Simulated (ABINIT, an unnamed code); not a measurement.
# Aluminum (Fm-3m): electron-phonon coupling, part 2 of 6

How strong is the electron-phonon coupling in Aluminum (Fm-3m)?

ABINIT 10.8.3; DFT PBE, scalar-relativistic, plane waves, PseudoDojo norm-conserving pseudopotentials.

So far. Step 3 (Relaxing the cell and atoms): The volume changes by -0.8 % in this run and stands -0.8 % from the first cell. The relaxed cell has a = 4.039 Å (conventional setting).

## (5) Zone-centre response

At q = 0 one unit cell holds all displacements. The response is solved for single atoms along the cell's directions, and symmetry skips those that follow from others. The crystal is treated as a metal, which screens a static field, so no field response is asked.

The input, dfpt_gamma.abi:

```

# common to the responses
getwfk_filepath "gso_WFK"
kptopt 2
nqpt 1
qpt 0.0 0.0 0.0
asr 0
chneut 0

# displacements
rfphon 1
rfatpol 1 1
rfdir 1 1 1
tolvrs 1.0d-10
prtwf 0
prtpot 1

# basis, mesh and filling
ecut 16.0
ngkpt 12 12 12
nshiftk 1
shiftk 0.0 0.0 0.0
istwfk *1
occopt 7
tsmear 0.01
nband 6
nstep 100
diemac 1000000.0
prtebands 0
prtgsr 0

# cell and atoms
acell 5.396704028 5.396704028 5.396704028
rprim 
    0.0 0.7071067812 0.7071067812
    0.7071067812 0.0 0.7071067812
    0.7071067812 0.7071067812 0.0
ntypat 1
znucl 13
natom 1
typat 1
xred 
    0.0 0.0 0.0
pp_dirpath "./pseudo"
pseudos "Al.upf"
```

Run with:

```sh
$ OMP_NUM_THREADS=1 mpirun -n 4 abinit dfpt_gamma.abi > dfpt_gamma.log
```

Numbers of over 12 decimals in the logs are rounded to 6 here.

dfpt_gamma.abo, the main output file:

```text
[banners, grids, parts of the stress and lines that vanish by symmetry left out]
- input  file    -> dfpt_gamma.abi
- output file    -> dfpt_gamma.abo
- root for input  files -> dfpt_gammai
- root for output files -> dfpt_gammao

 Symmetries : space group Fm -3 m (#225); Bravais cF (face-center cubic)
================================================================================
 Values of the parameters that define the memory need of the present run (RF).
     intxc =       0      iscf =       7    lmnmax =       6     lnmax =       6
     mgfft =      20  mpssoang =       3    mqgrid =    3001     natom =       1
  nloc_mem =       1    nspden =       1   nspinor =       1    nsppol =       1
      nsym =      48    n1xccc =    2501    ntypat =       1    occopt =       7
   xclevel =       2
-    mband =           6        mffmem =           1         mkmem =         217
-   mkqmem =         217        mk1mem =         217           mpw =         347
      nfft =        8000          nkpt =         868
- my_mband =           6
================================================================================
================================================================================

--------------------------------------------------------------------------------
------------- Echo of variables that govern the present computation ------------
--------------------------------------------------------------------------------
-
- outvars: echo of selected default values
-   iomode0 =  0 , fftalg0 =312 , wfoptalg0 =  0
-
- outvars: echo of global parameters not present in the input file
-  max_nthreads =    1
-
 -outvars: echo values of preprocessed input variables --------
            acell      5.3967040280E+00  5.3967040280E+00  5.3967040280E+00 Bohr
              amu      2.69815390E+01
              asr           0
           chneut           0
             ecut      1.60000000E+01 Hartree
-          fftalg         312
           istwfk        1    0    0    0    0    0    1    0    0    0
                         0    0    0    0    0    0    0    0    0    0
                         0    0    0    0    0    0    0    0    0    0
                         0    0    0    0    0    0    0    0    0    0
                         0    0    0    0    0    0    0    0    0    0
                       outvar_i_n : Printing only first  50 k-points.
              ixc     -101130
              kpt      0.00000000E+00  0.00000000E+00  0.00000000E+00
                       8.33333333E-02  0.00000000E+00  0.00000000E+00
                       1.66666667E-01  0.00000000E+00  0.00000000E+00
                       2.50000000E-01  0.00000000E+00  0.00000000E+00
                       [...]
                       outvar_i_n : Printing only first  50 k-points.
           kptopt           2
         kptrlatt       12    0    0      0   12    0      0    0   12
          kptrlen      6.47604483E+01
P           mkmem         217
P          mkqmem         217
P          mk1mem         217
            natom           1
            nband           6
           nbdbuf           2
            ngfft          20      20      20
             nkpt         868
             nqpt           1
            nstep         100
             nsym          48
           ntypat           1
              occ      2.000000  1.000000  0.000000  0.000000  0.000000  0.000000
                       2.000000  1.000000  0.000000  0.000000  0.000000  0.000000
                       2.000000  1.000000  0.000000  0.000000  0.000000  0.000000
                       2.000000  1.000000  0.000000  0.000000  0.000000  0.000000
                       [...]
                       prtocc : prtvol=0, do not print more k-points.
           occopt           7
        optdriver           1
        prtebands           0
           prtgsr           0
           prtpot           1
            prtwf           0
           rfphon           1
            rprim      0.0000000000E+00  7.0710678120E-01  7.0710678120E-01
                       7.0710678120E-01  0.0000000000E+00  7.0710678120E-01
                       7.0710678120E-01  7.0710678120E-01  0.0000000000E+00
          spgroup         225
           symrel      1  0  0   0  1  0   0  0  1      -1  0  0   0 -1  0   0  0 -1
                       0 -1  1   0 -1  0   1 -1  0       0  1 -1   0  1  0  -1  1  0
                      -1  0  0  -1  0  1  -1  1  0       1  0  0   1  0 -1   1 -1  0
                       0  1 -1   1  0 -1   0  0 -1       0 -1  1  -1  0  1   0  0  1
                       [...]
           tolvrs      1.00000000E-10
            typat      1
              wtk        0.00058    0.00116    0.00116    0.00116    0.00116    0.00116
                         0.00058    0.00116    0.00116    0.00116    0.00116    0.00116
                         0.00116    0.00116    0.00116    0.00116    0.00116    0.00116
                         0.00116    0.00116    0.00116    0.00116    0.00116    0.00116
                       [...]
                       outvars : Printing only first  50 k-points.
            znucl       13.00000

================================================================================

 chkinp: Checking input parameters for consistency.

================================================================================
== DATASET  1 ==================================================================
-   mpi_nproc: 4, omp_nthreads: 1 (-1 if OMP is not activated)

--- !DatasetInfo
iteration_state: {dtset: 1, }
dimensions: {natom: 1, nkpt: 868, mband: 6, nsppol: 1, nspinor: 1, nspden: 1, mpw: 347, }
cutoff_energies: {ecut:  16.0, pawecutdg:  -1.0, }
electrons: {nelect:   3.00000000E+00, charge:   0.00000000E+00, occopt:   7.00000000E+00, tsmear:   1.00000000E-02, }
meta: {optdriver: 1, rfphon: 1, }
...

 mkfilename: getwfk from: gso_WFK

 Real(R)+Recip(G) space primitive vectors, cartesian coordinates (Bohr,Bohr^-1):
 R(1)=  0.0000000  3.8160460  3.8160460  G(1)= -0.1310257  0.1310257  0.1310257
 R(2)=  3.8160460  0.0000000  3.8160460  G(2)=  0.1310257 -0.1310257  0.1310257
 R(3)=  3.8160460  3.8160460  0.0000000  G(3)=  0.1310257  0.1310257 -0.1310257
 Unit cell volume ucvol=  1.1114011E+02 bohr^3
 Angles (23,13,12)=  6.00000000E+01  6.00000000E+01  6.00000000E+01 degrees
 setup1 : take into account q-point for computing boxcut.

 getcut: wavevector=  0.0000  0.0000  0.0000  ngfft=  20  20  20
         ecut(hartree)=     16.000   => boxcut(ratio)=   2.05815

--- Pseudopotential description ------------------------------------------------
- pspini: atom type   1  psp file is ./pseudo/Al.upf

   1.22442163E+01                                ecore*ucvol(ha*bohr**3)
--------------------------------------------------------------------------------

 ==>  initialize data related to q vector <==

 The list of irreducible perturbations for this q vector is:
    1)    idir= 1    ipert=   1

================================================================================

 The perturbation idir=   2  ipert=   1 is
 symmetric of a previously calculated perturbation.
 So, its SCF calculation is not needed.

 The perturbation idir=   3  ipert=   1 is
 symmetric of a previously calculated perturbation.
 So, its SCF calculation is not needed.

--------------------------------------------------------------------------------
 Perturbation wavevector (in red.coord.)   0.000000  0.000000  0.000000
 Perturbation : displacement of atom   1   along direction   1
 Found     4 symmetries that leave the perturbation invariant.
 symkpt : the number of k-points, thanks to the symmetries,
 is reduced to   280 .

--------------------------------------------------------------------------------

--------------------------------------------------------------------------------

 dfpt_looppert : total number of electrons, from k and k+q
  fully or partially occupied states are    3.000000E+00 and    3.000000E+00.
 Initialisation of the first-order wave-functions :
  ireadwf=   0

--- !BeginCycle
iteration_state: {dtset: 1, }
solver: {iscf: 7, nstep: 100, nline: 4, wfoptalg: 0, }
tolerances: {tolvrs: 1.00E-10, }
...

     iter   2DEtotal(Ha)        deltaE(Ha) residm    vres2
-ETOT  1  8.30854739338349E-03 -1.188E+01 1.237E+00 1.632E+01
 ETOT  2  1.18377460925245E-04 -8.190E-03 8.923E-03 1.675E-01
 ETOT  3  1.62760930777495E-06 -1.167E-04 1.105E-03 1.012E-03
 ETOT  4  8.00909010223450E-07 -8.267E-07 8.330E-06 2.149E-06
 ETOT  5  8.00278424861744E-07 -6.306E-10 1.229E-06 1.592E-08
 ETOT  6  8.00270175460582E-07 -8.251E-12 9.203E-09 6.618E-11

 At SCF step    6       vres2   =  6.62E-11 < tolvrs=  1.00E-10 =>converged.
================================================================================

 ----iterations are completed or convergence reached----

 Mean square residual over all n,k,spin=   36.052E-12; max=  92.028E-10

 Thirteen components of 2nd-order total energy (hartree) are
 1,2,3: 0th-order hamiltonian combined with 1st-order wavefunctions
     kin0=   1.05571077E+01 eigvalue=  -4.13447006E-01  local=  -5.25428682E+00
 4,5,6: 1st-order hamiltonian combined with 1st and 0th-order wfs
 loc psp =   1.16439492E+01  Hartree=   2.65433781E-01     xc=  -3.10200805E-01
 note that "loc psp" includes a xc core correction that could be resolved
 7,8,9: eventually, occupation + non-local contributions
    edocc=   5.66816933E-01     enl0=   6.48023754E+00   enl1=  -3.54272722E+01
 1-9 gives the relaxation energy (to be shifted if some occ is /=2.0)
   erelax=  -1.18916617E+01
 10,11,12 Non-relaxation  contributions : frozen-wavefunctions and Ewald
 fr.local=  -5.16132521E+00 fr.nonlo=   1.77136388E+01  Ewald=   0.00000000E+00
 13,14 Frozen wf xc core corrections (1) and (2)
 frxc 1  =  -2.66172349E+00  frxc 2 =   2.00107236E+00
 Resulting in :
 2DEtotal=    0.8002701755E-06 Ha. Also 2DEtotal=    0.217764608456E-04 eV
    (2DErelax=   -1.1891661672E+01 Ha. 2DEnonrelax=    1.1891662472E+01 Ha)
    (  non-var. 2DEtotal :    9.8388088787E-07 Ha)

================================================================================

 ---- first-order wavefunction calculations are completed ----

 ==> Compute Derivative Database <==

  2nd-order matrix (non-cartesian coordinates, masses not included,
   asr not included )
     j1       j2             matrix element
  dir pert dir pert     real part     imaginary part

   1    1   1    1         0.0000009829         0.0000000000
   1    1   2    1         0.0000004915         0.0000000000
   1    1   3    1         0.0000004915         0.0000000000
   1    1   2    3         0.0000000000         0.0000000000
   1    1   3    3         0.0000000000         0.0000000000

   2    1   1    1         0.0000004915         0.0000000000
   2    1   2    1         0.0000009829         0.0000000000
   2    1   3    1         0.0000004915         0.0000000000
   2    1   1    3         0.0000000000         0.0000000000
   2    1   3    3         0.0000000000         0.0000000000

   3    1   1    1         0.0000004915         0.0000000000
   3    1   2    1         0.0000004915         0.0000000000
   3    1   3    1         0.0000009829         0.0000000000
   3    1   1    3         0.0000000000         0.0000000000
   3    1   2    3         0.0000000000         0.0000000000

   1    3   2    1         0.0000000000         0.0000000000
   1    3   3    1         0.0000000000         0.0000000000

   2    3   1    1         0.0000000000         0.0000000000
   2    3   3    1         0.0000000000         0.0000000000

   3    3   1    1         0.0000000000         0.0000000000
   3    3   2    1         0.0000000000         0.0000000000

  Dynamical matrix, in cartesian coordinates,
   if specified in the inputs, asr has been imposed
     j1       j2             matrix element
  dir pert dir pert     real part    imaginary part

   1    1   1    1         0.0000000337         0.0000000000
   1    1   2    1        -0.0000000000         0.0000000000
   1    1   3    1        -0.0000000000         0.0000000000

   2    1   1    1         0.0000000000         0.0000000000
   2    1   2    1         0.0000000337         0.0000000000
   2    1   3    1         0.0000000000         0.0000000000

   3    1   1    1         0.0000000000         0.0000000000
   3    1   2    1         0.0000000000         0.0000000000
   3    1   3    1         0.0000000337         0.0000000000

  Phonon wavevector (reduced coordinates) :  0.00000  0.00000  0.00000
 Phonon energies in Hartree :
   8.283490E-07  8.283495E-07  8.283512E-07
 Phonon frequencies in cm-1    :
-  1.818016E-01  1.818017E-01  1.818021E-01

== END DATASET(S) ==============================================================
================================================================================

 -outvars: echo values of variables after computation
            acell      5.3967040280E+00  5.3967040280E+00  5.3967040280E+00 Bohr
           etotal      8.0027017546E-07
            fcart      0.0000000000E+00  0.0000000000E+00  0.0000000000E+00
           strten      0.0000000000E+00  0.0000000000E+00  0.0000000000E+00
================================================================================
```

With one atom there are acoustic modes alone, which should vanish; they come out at 0.18 cm⁻¹ in size, the error that the sum rule removes later.

## (6) Linear response on the mesh

Linear response treats each wavevector of the 6×6×6 mesh in the unit cell; the first-order potentials are kept for the electron-phonon matrix elements.

The input, dfpt_q.abi:

```
ndtset 15

# wavevectors
qpt1 0.1666666667 0.0 0.0
qpt2 0.3333333333 0.0 0.0
qpt3 0.5 0.0 0.0
qpt4 0.1666666667 0.1666666667 0.0
qpt5 0.3333333333 0.1666666667 0.0
qpt6 0.5 0.1666666667 0.0
qpt7 -0.3333333333 0.1666666667 0.0
qpt8 -0.1666666667 0.1666666667 0.0
qpt9 0.3333333333 0.3333333333 0.0
qpt10 0.5 0.3333333333 0.0
qpt11 -0.3333333333 0.3333333333 0.0
qpt12 0.5 0.5 0.0
qpt13 0.5 0.3333333333 0.1666666667
qpt14 -0.3333333333 0.3333333333 0.1666666667
qpt15 -0.3333333333 0.5 0.1666666667

# displacements
getwfk_filepath "gso_WFK"
getwfq_filepath "gso_WFK"
kptopt 3
nqpt 1
rfphon 1
rfatpol 1 1
rfdir 1 1 1
tolvrs 1.0d-10
prtwf 0
prtpot 1

# basis, mesh and filling
ecut 16.0
ngkpt 12 12 12
nshiftk 1
shiftk 0.0 0.0 0.0
istwfk *1
occopt 7
tsmear 0.01
nband 6
nstep 100
diemac 1000000.0
prtebands 0
prtgsr 0

# cell and atoms
acell 5.396704028 5.396704028 5.396704028
rprim 
    0.0 0.7071067812 0.7071067812
    0.7071067812 0.0 0.7071067812
    0.7071067812 0.7071067812 0.0
ntypat 1
znucl 13
natom 1
typat 1
xred 
    0.0 0.0 0.0
pp_dirpath "./pseudo"
pseudos "Al.upf"
```

Run with:

```sh
$ OMP_NUM_THREADS=1 mpirun -n 4 abinit dfpt_q.abi > dfpt_q.log
```

dfpt_q.abo, the main output file:

```text
[banners, grids, parts of the stress and lines that vanish by symmetry left out]
- input  file    -> dfpt_q.abi
- output file    -> dfpt_q.abo
- root for input  files -> dfpt_qi
[...]
DATASET    1 : space group Fm -3 m (#225); Bravais cF (face-center cubic)
[...]
nfft =        8000          nkpt =        1728
[...]
DATASET    2 : space group Fm -3 m (#225); Bravais cF (face-center cubic)
[...]
nfft =        8000          nkpt =        1728
[...]
DATASET    3 : space group Fm -3 m (#225); Bravais cF (face-center cubic)
[...]
nfft =        8000          nkpt =        1728
[...]
DATASET    4 : space group Fm -3 m (#225); Bravais cF (face-center cubic)
[...]
nfft =        8000          nkpt =        1728
[...]
DATASET   14 : space group Fm -3 m (#225); Bravais cF (face-center cubic)
[...]
nfft =        8000          nkpt =        1728
[...]
DATASET   15 : space group Fm -3 m (#225); Bravais cF (face-center cubic)
[...]
nfft =        8000          nkpt =        1728
[...]
== DATASET  1 ==================================================================
[...]
cutoff_energies: {ecut:  16.0, pawecutdg:  -1.0, }
[...]
Perturbation : displacement of atom   1   along direction   1
[...]
-ETOT  1   5.803767     -2.551E+01 1.461E+00 8.644E+04
 ETOT  2   1.145614     -4.658E+00 4.887E-02 9.630E+03
 ETOT  3  0.562835     -5.828E-01 3.532E-03 5.826E-02
 ETOT  4  0.562816     -1.827E-05 7.410E-05 3.304E-04
 ETOT  5  0.562816     -1.927E-07 1.280E-05 8.261E-05
[...]
At SCF step    8       vres2   =  1.75E-12 < tolvrs=  1.00E-10 =>converged.
[...]
Perturbation : displacement of atom   1   along direction   2
[...]
-ETOT  1  0.184608     -1.205E+01 2.334E+00 1.380E+01
[...]
At SCF step    7       vres2   =  5.86E-12 < tolvrs=  1.00E-10 =>converged.
[...]
Phonon wavevector (reduced coordinates) :  0.16667  0.00000  0.00000
 Phonon energies in Hartree :
[...]
Phonon frequencies in cm-1    :
-  7.732097E+01  7.732097E+01  1.593714E+02
[...]
== DATASET  2 ==================================================================
[...]
cutoff_energies: {ecut:  16.0, pawecutdg:  -1.0, }
[...]
- 13.00000   3.00000  171031                  znucl, zion, pspdat
[...]
Perturbation : displacement of atom   1   along direction   1
[...]
-ETOT  1   2.342457     -2.032E+01 1.010E+00 7.427E+02
[...]
At SCF step    7       vres2   =  2.97E-11 < tolvrs=  1.00E-10 =>converged.
[...]
Perturbation : displacement of atom   1   along direction   2
[...]
-ETOT  1   2.505783     -2.130E+01 8.603E-01 7.527E+02
[...]
ETOT  6   2.048773     -2.145E-10 3.827E-10 7.195E-10
 ETOT  7   2.048773     -4.832E-13 6.005E-12 3.242E-12
 At SCF step    7       vres2   =  3.24E-12 < tolvrs=  1.00E-10 =>converged.
[...]
Phonon wavevector (reduced coordinates) : -0.33333  0.50000  0.16667
 Phonon energies in Hartree :
[...]
Phonon frequencies in cm-1    :
-  2.131265E+02  2.354653E+02  2.869550E+02
[...]
fcart2     0.0000000000E+00  0.0000000000E+00  0.0000000000E+00
            fcart3     0.0000000000E+00  0.0000000000E+00  0.000000
================================================================================
```

Read from the output:

```
lowest mode on the q mesh (acoustic ones at the zone centre apart) : 77.32 cm⁻¹
```

Frequencies (cm⁻¹) before the sum rule at the irreducible wavevectors but Γ, which is solved apart; negative means imaginary. Frequencies by wavevector:

```csv
q (fractions),star,mode 1,mode 2,mode 3
0.1667 0 0,8,77.32,77.32,159.4
0.3333 0 0,8,130.8,130.8,276.4
0.5 0 0,4,140.1,140.1,312.3
0.1667 0.1667 0,6,95.03,95.03,171.2
0.3333 0.1667 0,24,140.2,154.2,253.8
0.5 0.1667 0,24,155.7,193.7,302.4
-0.3333 0.1667 0,24,152.6,195.8,293.4
-0.1667 0.1667 0,12,118.4,143.5,219.2
0.3333 0.3333 0,6,161.6,161.6,263.6
0.5 0.3333 0,24,185.5,221.2,300.9
-0.3333 0.3333 0,12,180.2,275.9,279.1
0.5 0.5 0,3,196.1,196.1,331.6
0.5 0.3333 0.1667,24,175.3,211,290.4
-0.3333 0.3333 0.1667,24,187.3,250,292.9
-0.3333 0.5 0.1667,12,213.1,235.5,287
```

(Part 2 of 6 ends here.)

[Host names and launcher messages were left out of these logs when they were recorded.]

[Logs are printed without paths, hosts, clocks, repeated set-up lines and the standing remarks that a program may print on its own settings, such as how far it seeks lower states.]

[Hosts, paths, dates, database ids (printed as entryN), source tags and the programs' standing remarks are cut or masked in the printed files.]
